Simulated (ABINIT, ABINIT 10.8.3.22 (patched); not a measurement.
# MgO (Fm-3m): Bethe-Salpeter spectra with ABINIT

Wanted: excitons and ε₂ of MgO (Fm-3m), with cost.

Program: ABINIT 10.8.3.22 (patched build). Level of theory: PBE and many-body steps on it, plane waves. Results are calculated unless marked as measured.

Report form: the programs' logs are mostly left out.

### Step 1. Starting point

Symmetry: Fm-3m, No. 225, cubic system. Conventional cell: a = 4.194 Å, b = 4.194 Å, c = 4.194 Å, α = 90.00°, β = 90.00°, γ = 90.00°. Nearest to Mg lie 6 O at 2.10 Å. O has 6 Mg at 2.10 Å nearest. Farther neighbours and most contacts between anions are not listed.

Structure file:

```cif
data_structure
_symmetry_space_group_name_H-M 'Fm-3m'
_symmetry_Int_Tables_number 225
_cell_length_a 4.1940
_cell_length_b 4.1940
_cell_length_c 4.1940
_cell_angle_alpha 90.000
_cell_angle_beta 90.000
_cell_angle_gamma 90.000
_cell_volume 73.77
loop_
_atom_site_label
_atom_site_type_symbol
_atom_site_symmetry_multiplicity
_atom_site_Wyckoff_symbol
_atom_site_fract_x
_atom_site_fract_y
_atom_site_fract_z
_atom_site_occupancy
Mg1 Mg 4 a 0.00000 0.00000 0.00000 1
O1 O 4 b 0.50000 0.00000 0.00000 1
```

The cell and positions are those that the Materials Project relaxed with its own functionals (PBE, PBE+U or r2SCAN), kept fixed.

### Step 2. Empty states on the mesh, 4×4×4 mesh, 28 bands

This step: ABINIT 10.8.3.22 (patched build); DFT, PBE, plane waves, norm-conserving pseudopotentials.

The sums over transitions need many empty states on a uniform mesh; this step solves for them.

Contents of run.abi:

```
acell 3*1.0 Angstrom
rprim 
  -0.000000000000 2.097001392700 2.097001392700
  2.097001392700 0.000000000000 2.097001392700
  2.097001392700 2.097001392700 0.000000000000
ntypat 2
znucl 12 8
natom 2
typat 1 2
xred 
  0.000000000000 0.000000000000 0.000000000000
  0.500000000000 0.500000000000 0.500000000000
pp_dirpath "pseudos"
pseudos "Mg.upf, O.upf"
ecut 38
ngkpt 4 4 4
nshiftk 1
shiftk 0 0 0
kptopt 1
chksymbreak 0
iscf -2
irdden 1
istwfk *1
nband 28
nbdbuf 4
tolwfr 1e-09
nstep 60
prtvol 0
indata_prefix "in"
outdata_prefix "out"
tmpdata_prefix "tmp"
```

Run with:

```console
abinit run.abi > log
```

Elapsed: 5.5 s, on 1 MPI rank of Intel Xeon Platinum 8259CL at 2.50GHz (Skylake/Cascade Lake), shared host; peak memory 0.06 GiB.

Numbers from this step:

```
gap                                                           : 4.895 eV
k of the valence top                                          : 0, 0, 0
k of the conduction bottom                                    : 0, 0, 0
least direct gap                                              : 4.895 eV
k points computed                                             : 8
lowest point of the top converged band, above the valence top : 43.27 eV
```

On this mesh the gap is 4.895 eV.

The density comes from a self-consistent run that is not shown.

### Step 3. Screening, 4×4×4 mesh, 24 bands, screening to 119.7 eV

The RPA dielectric matrix is built and inverted for each q.

This step: RPA screening on PBE, plane waves, norm-conserving pseudopotentials.

Changes to run.abi since step 2:

```diff
@@ -20,10 +20,11 @@
 chksymbreak 0
-iscf -2
-irdden 1
 istwfk *1
-nband 28
-nbdbuf 4
-tolwfr 1e-09
-nstep 60
-prtvol 0
+occopt 1
+irdwfk 1
+optdriver 3
+nband 24
+ecuteps 4.4
+inclvkb 2
+awtr 1
+symchi 1
 indata_prefix "in"
```

Run with:

```console
abinit run.abi > log
```

Run time: 6.9 s. Hardware: 1 MPI rank; peak memory 0.11 GiB.

Numbers from this step:

* ε∞ with local fields, on this mesh, along the program's q direction: 3.175
* the same without local fields: 3.372
* plasma frequency: 34.59 eV
* plane waves in the screening matrix: 59

Local fields lower ε∞ by 6 %. On a Γ-centred mesh this coarse the value itself is usually too large, while a short band sum pulls it down.

### Step 4. Self-energy, 4×4×4 mesh, 24 bands, screening to 119.7 eV

The self-energy is evaluated for the states that the input lists, and the levels follow from it, in one-shot runs by the linearised quasiparticle equation.

This step: G0W0 on PBE, plane waves, norm-conserving pseudopotentials.

Changes to run.abi since step 3:

```diff
@@ -23,8 +23,15 @@
 irdwfk 1
-optdriver 3
+optdriver 4
 nband 24
+gwcalctyp 0
+ecutsigx 38
+symsigma 1
+nkptgw 1
+kptgw 
+  0.0000000000 0.0000000000 0.0000000000
+bdgw 
+  6 12
 ecuteps 4.4
-inclvkb 2
-awtr 1
-symchi 1
+irdscr 1
+ppmodel 1
 indata_prefix "in"
```

Run with:

```console
abinit run.abi > log
```

Elapsed: 2.8 s, on 1 MPI rank; peak memory 0.11 GiB.

This step gave:

- G0W0 gap on the points computed: 7.042 eV
- starting gap on the mesh: 4.895 eV
- k of the valence top: 0, 0, 0
- k of the conduction bottom: 0, 0, 0
- least direct G0W0 gap on the computed points: 7.042 eV

The gap on the mesh goes from 4.89 eV to 7.04 eV, a correction of +2.15 eV.

The gap opens by 2.147 eV; the next steps shift the empty bands rigidly by 2.147 eV.

### Step 5. Excitons

Light makes an electron and a hole together. The Bethe-Salpeter equation adds their screened attraction and their exchange, in a window of bands around the gap.

This step: Bethe-Salpeter equation on PBE with a scissors shift, plane waves, norm-conserving pseudopotentials.

Changes to run.abi since step 4:

```diff
@@ -23,15 +23,17 @@
 irdwfk 1
-optdriver 4
-nband 24
-gwcalctyp 0
-ecutsigx 38
-symsigma 1
-nkptgw 1
-kptgw 
-  0.0000000000 0.0000000000 0.0000000000
-bdgw 
-  6 12
-ecuteps 4.4
+optdriver 99
+bs_calctype 1
+mbpt_sciss 2.147 eV
+bs_loband 6
+nband 10
+bs_exchange_term 1
+bs_coulomb_term 11
+bs_coupling 0
+bs_algorithm 1
+bs_freq_mesh 0 13 0.1 eV
+zcut 0.15 eV
+ecuteps 4
+ecutwfn 19
+inclvkb 2
 irdscr 1
-ppmodel 1
 indata_prefix "in"
```

Run with:

```console
abinit run.abi > log
```

The job ended after 5.1 s (1 MPI rank; peak memory 0.07 GiB).

This step gave:

```
direct gap of the transition levels                            : 7.042 eV
transitions in the window                                      : 384
first strong exciton (over a fiftieth of the strongest listed) : 5.815 eV
lowest state                                                   : 5.815 eV
binding of the lowest state below the direct gap               : 1.227 eV
Coulomb term of one mesh cell                                  : 1.219 eV
```

The binding is 1.0 times the screened Coulomb term of one mesh cell (1.22 eV), so it is not shown settled.

The lowest state lies at 5.815 eV, 1.227 eV under the direct gap.

Lines within 3 meV are set at the lowest of them, and the highest group, which the list may cut short, is left out. Exciton lines, with heights relative to the strongest:

```tsv
position (eV)	lines merged	oscillator strength, relative
5.815	3	100
8.175	1	78
8.191	1	75
8.196	1	74
8.491	4	0.0
8.498	1	0.0
8.578	1	0.0
8.584	2	0.0
```

The ε₂ has structure finer than the step of the table below, so its rows give means over 0.5 eV, whole bins alone (the curve runs from 0 to 13 eV). Peaks (eV: height): BSE 5.80: 6.69, 8.20: 15.1, 9.60: 5.72, 11.10: 8.23; no electron-hole interaction 7.00: 3.52, 9.70: 8.62, 10.80: 5.27; Kohn-Sham, no shift 4.90: 3.79, 7.60: 8.69, 8.70: 5.33, 10.80: 12.3, 12.00: 3.95.

Mean over the three Cartesian directions of q; broadening 0.15 eV; transition window only. Limits: finite bands, cutoff and mesh; coarse k mesh; exciton not shown settled in the k mesh. ε₂ against photon energy; means over each step:

```tsv
photon energy (eV)	BSE	no electron-hole interaction	Kohn-Sham, no shift
0.5	0.00381	0.00180	0.00393
1.0	0.00784	0.00366	0.00815
1.5	0.0124	0.00564	0.0130
2.0	0.0178	0.00784	0.0192
2.5	0.0247	0.0104	0.0277
3.0	0.0341	0.0134	0.0412
3.5	0.0482	0.0172	0.0674
4.0	0.0726	0.0222	0.142
4.5	0.124	0.0292	0.736
5.0	0.291	0.0403	2.17
5.5	1.96	0.0608	0.343
6.0	3.30	0.112	0.197
6.5	0.510	0.379	0.271
7.0	0.402	2.29	0.792
7.5	0.918	0.572	5.23
8.0	7.32	0.207	1.81
8.5	4.53	0.233	2.98
9.0	1.06	0.516	3.41
9.5	3.52	3.80	0.925
10.0	1.66	3.28	2.22
10.5	0.983	1.93	6.23
11.0	4.98	4.23	7.32
11.5	5.50	1.25	2.70
12.0	3.06	1.33	2.98
12.5	1.48	4.90	1.11
```

### Step 6. Triplet (no exchange term)

Changes to run.abi since step 5:

```diff
@@ -28,3 +28,3 @@
 nband 10
-bs_exchange_term 1
+bs_exchange_term 0
 bs_coulomb_term 11
@@ -32,3 +32,3 @@
 bs_algorithm 1
-bs_freq_mesh 0 13 0.1 eV
+bs_freq_mesh 0 11 0.1 eV
 zcut 0.15 eV
```

Run with:

```console
abinit run.abi > log
```

Elapsed: 5.3 s, on 1 MPI rank; peak memory 0.07 GiB.

The lowest triplet lies at 5.759 eV; without spin-orbit coupling triplets are dark, so no spectrum is read.

### Step 7. Beyond Tamm-Dancoff

Changes to run.abi since step 6:

```diff
@@ -28,5 +28,5 @@
 nband 10
-bs_exchange_term 0
+bs_exchange_term 1
 bs_coulomb_term 11
-bs_coupling 0
+bs_coupling 1
 bs_algorithm 1
```

Run with:

```console
abinit run.abi > log
```

The job ended after 11 s (1 MPI rank; peak memory 0.09 GiB).

This step gave:

```
direct gap of the transition levels              : 7.042 eV
transitions in the window                        : 384
lowest state                                     : 5.81 eV
binding of the lowest state below the direct gap : 1.232 eV
Coulomb term of one mesh cell                    : 1.219 eV
```

The binding is 1.0 times the screened Coulomb term of one mesh cell (1.22 eV), so it is not shown settled.

The lowest state lies at 5.810 eV, 1.232 eV under the direct gap.

### Step 8. RPA with local fields (no direct term)

Changes to run.abi since step 7:

```diff
@@ -29,6 +29,6 @@
 bs_exchange_term 1
-bs_coulomb_term 11
-bs_coupling 1
-bs_algorithm 1
-bs_freq_mesh 0 11 0.1 eV
+bs_coulomb_term 0
+bs_coupling 0
+bs_algorithm 2
+bs_freq_mesh 0 13 0.1 eV
 zcut 0.15 eV
@@ -38,2 +38,4 @@
 irdscr 1
+bs_haydock_niter 300
+bs_haydock_tol -0.02 0
 indata_prefix "in"
```

Run with:

```console
abinit run.abi > log
```

The job ended after 1.9 s (1 MPI rank; peak memory 0.07 GiB).

Numbers from this step:

```
direct gap of the transition levels : 7.042 eV
transitions in the window           : 384
```

The ε₂ has structure finer than the step of the table below, so its rows give means over 0.25 eV, whole bins alone (the curve runs from 0 to 13 eV). Peaks (eV: height): BSE 7.100: 3.35, 9.800: 7.84, 11.100: 4.68; no electron-hole interaction 7.000: 3.52, 9.700: 8.62, 10.800: 5.27; Kohn-Sham, no shift 4.900: 3.79, 7.600: 8.69, 8.700: 5.33, 10.800: 12.3, 12.000: 3.95.

Mean over the three Cartesian directions of q; broadening 0.15 eV; transition window only. Limits: finite bands, cutoff and mesh; coarse k mesh. The ε₂ by photon energy; means over each step:

```tsv
photon energy (eV)	BSE	no electron-hole interaction	Kohn-Sham, no shift
0.25	8.5e-4	9.0e-4	0.00195
0.50	0.00171	0.00180	0.00390
0.75	0.00257	0.00271	0.00599
1.00	0.00347	0.00367	0.00812
1.25	0.00440	0.00460	0.0104
1.50	0.00533	0.00563	0.0130
1.75	0.00636	0.00672	0.0158
2.00	0.00743	0.00783	0.0191
2.25	0.00856	0.00905	0.0229
2.50	0.00981	0.0104	0.0276
2.75	0.0112	0.0118	0.0333
3.00	0.0126	0.0134	0.0408
3.25	0.0143	0.0152	0.0511
3.50	0.0161	0.0171	0.0663
3.75	0.0183	0.0194	0.0906
4.00	0.0207	0.0221	0.136
4.25	0.0236	0.0252	0.238
4.50	0.0272	0.0291	0.580
4.75	0.0315	0.0339	2.14
5.00	0.0371	0.0400	2.49
5.25	0.0446	0.0483	0.718
5.50	0.0552	0.0600	0.310
5.75	0.0713	0.0780	0.212
6.00	0.0984	0.109	0.192
6.25	0.151	0.169	0.209
6.50	0.286	0.329	0.263
6.75	0.805	0.974	0.385
7.00	2.59	2.89	0.700
7.25	1.66	1.58	1.89
7.50	0.481	0.476	6.28
7.75	0.246	0.256	4.53
8.00	0.186	0.200	1.49
8.25	0.178	0.197	1.23
8.50	0.200	0.228	2.87
8.75	0.256	0.303	4.67
9.00	0.384	0.479	3.67
9.25	0.722	0.985	1.47
9.50	2.15	3.34	0.848
9.75	6.08	6.90	0.934
10.00	3.28	2.69	1.89
10.25	1.25	1.21	4.55
10.50	1.39	1.59	5.60
10.75	3.48	4.07	10.0
11.00	4.31	4.39	7.44
11.25	3.42	2.71	2.75
11.50	1.26	1.07	2.87
11.75	0.816	0.824	2.52
12.00	1.01	1.15	3.44
12.25	2.32	2.95	2.01
12.50	4.27	5.00	0.982
12.75	5.36	6.94	1.01
```

### Step 9. Model screening

Changes to run.abi since step 8:

```diff
@@ -29,3 +29,3 @@
 bs_exchange_term 1
-bs_coulomb_term 0
+bs_coulomb_term 21
 bs_coupling 0
@@ -37,3 +37,4 @@
 inclvkb 2
-irdscr 1
+mdf_epsinf 3.17
+irdden 1
 bs_haydock_niter 300
```

Run with:

```console
abinit run.abi > log
```

The job ended after 5.5 s (1 MPI rank; peak memory 0.07 GiB).

Numbers from this step:

- direct gap of the transition levels: 7.042 eV
- transitions in the window: 384
- Coulomb term of one mesh cell: 1.219 eV

The ε₂ has structure finer than the step of the table below, so its rows give means over 0.5 eV, whole bins alone (the curve runs from 0 to 13 eV). Peaks (eV: height): BSE 5.80: 6.49, 8.20: 14.9, 9.60: 5.72, 11.10: 7.36; no electron-hole interaction 7.00: 3.52, 9.70: 8.62, 10.80: 5.27; Kohn-Sham, no shift 4.90: 3.79, 7.60: 8.69, 8.70: 5.33, 10.80: 12.3, 12.00: 3.95.

Mean over the three Cartesian directions of q; broadening 0.15 eV; transition window only. Limits: finite bands, cutoff and mesh; coarse k mesh; exciton not shown settled in the k mesh. Table of ε₂ by photon energy; means over each step:

```tsv
photon energy (eV)	BSE	no electron-hole interaction	Kohn-Sham, no shift
0.5	0.00373	0.00180	0.00393
1.0	0.00767	0.00366	0.00815
1.5	0.0121	0.00564	0.0130
2.0	0.0174	0.00784	0.0192
2.5	0.0241	0.0104	0.0277
3.0	0.0333	0.0134	0.0412
3.5	0.0471	0.0172	0.0674
4.0	0.0707	0.0222	0.142
4.5	0.121	0.0292	0.736
5.0	0.284	0.0403	2.17
5.5	1.92	0.0608	0.343
6.0	3.16	0.112	0.197
6.5	0.490	0.379	0.271
7.0	0.386	2.29	0.792
7.5	0.863	0.572	5.23
8.0	6.87	0.207	1.81
8.5	4.72	0.233	2.98
9.0	1.09	0.516	3.41
9.5	3.58	3.80	0.925
10.0	1.61	3.28	2.22
10.5	0.902	1.93	6.23
11.0	4.47	4.23	7.32
11.5	5.76	1.25	2.70
12.0	3.11	1.33	2.98
12.5	1.48	4.90	1.11
```

### Step 10. Empty states on the mesh, 6×6×6 mesh, 22 bands

This step: DFT, PBE, plane waves, norm-conserving pseudopotentials.

Contents of run.abi:

```
acell 3*1.0 Angstrom
rprim 
  -0.000000000000 2.097001392700 2.097001392700
  2.097001392700 0.000000000000 2.097001392700
  2.097001392700 2.097001392700 0.000000000000
ntypat 2
znucl 12 8
natom 2
typat 1 2
xred 
  0.000000000000 0.000000000000 0.000000000000
  0.500000000000 0.500000000000 0.500000000000
pp_dirpath "pseudos"
pseudos "Mg.upf, O.upf"
ecut 38
ngkpt 6 6 6
nshiftk 1
shiftk 0.11 0.21 0.31
kptopt 3
chksymbreak 0
iscf -2
irdden 1
istwfk *1
nband 22
nbdbuf 4
tolwfr 1e-09
nstep 60
prtvol 0
indata_prefix "in"
outdata_prefix "out"
tmpdata_prefix "tmp"
```

Run with:

```console
abinit run.abi > log
```

The job ended after 81 s (1 MPI rank; peak memory 0.16 GiB).

This step gave:

```yaml
gap: 5.046 eV
k_of_the_valence_top: 0.0183, 0.035, 0.0517
k_of_the_conduction_bottom: 0.0183, 0.035, 0.0517
least_direct_gap: 5.046 eV
k_points_computed: 216
lowest_point_of_the_top_converged_band_above_the_valence_top: 25.00 eV
```

On this mesh the gap is 5.046 eV.

(Continued in part 2 of 2.)

[Paths, hosts, dates, memory and timing lines, banners, echoed tables and standing remarks are left out of the program output.]

[Logs are printed without paths, hosts, clocks, repeated set-up lines and the standing remarks that a program may print on its own settings, such as how far it seeks lower states.]

[Runs of the session that timed out or met a known fault of the program may be left out.]

[Hosts, paths, dates, database ids (printed as entryN), source tags and the programs' standing remarks are cut or masked in the printed files.]

[G0W0 gaps are taken among the corrected bands and points alone; a level outside them can change the order at an edge.]

[Where the unnamed code stands beside ABINIT at settings called matched, ABINIT's density can come from a denser mesh and the files from another edition; pairs whose starting gaps differed by over 0.03 eV were left out, so agreement reads better than it is.]
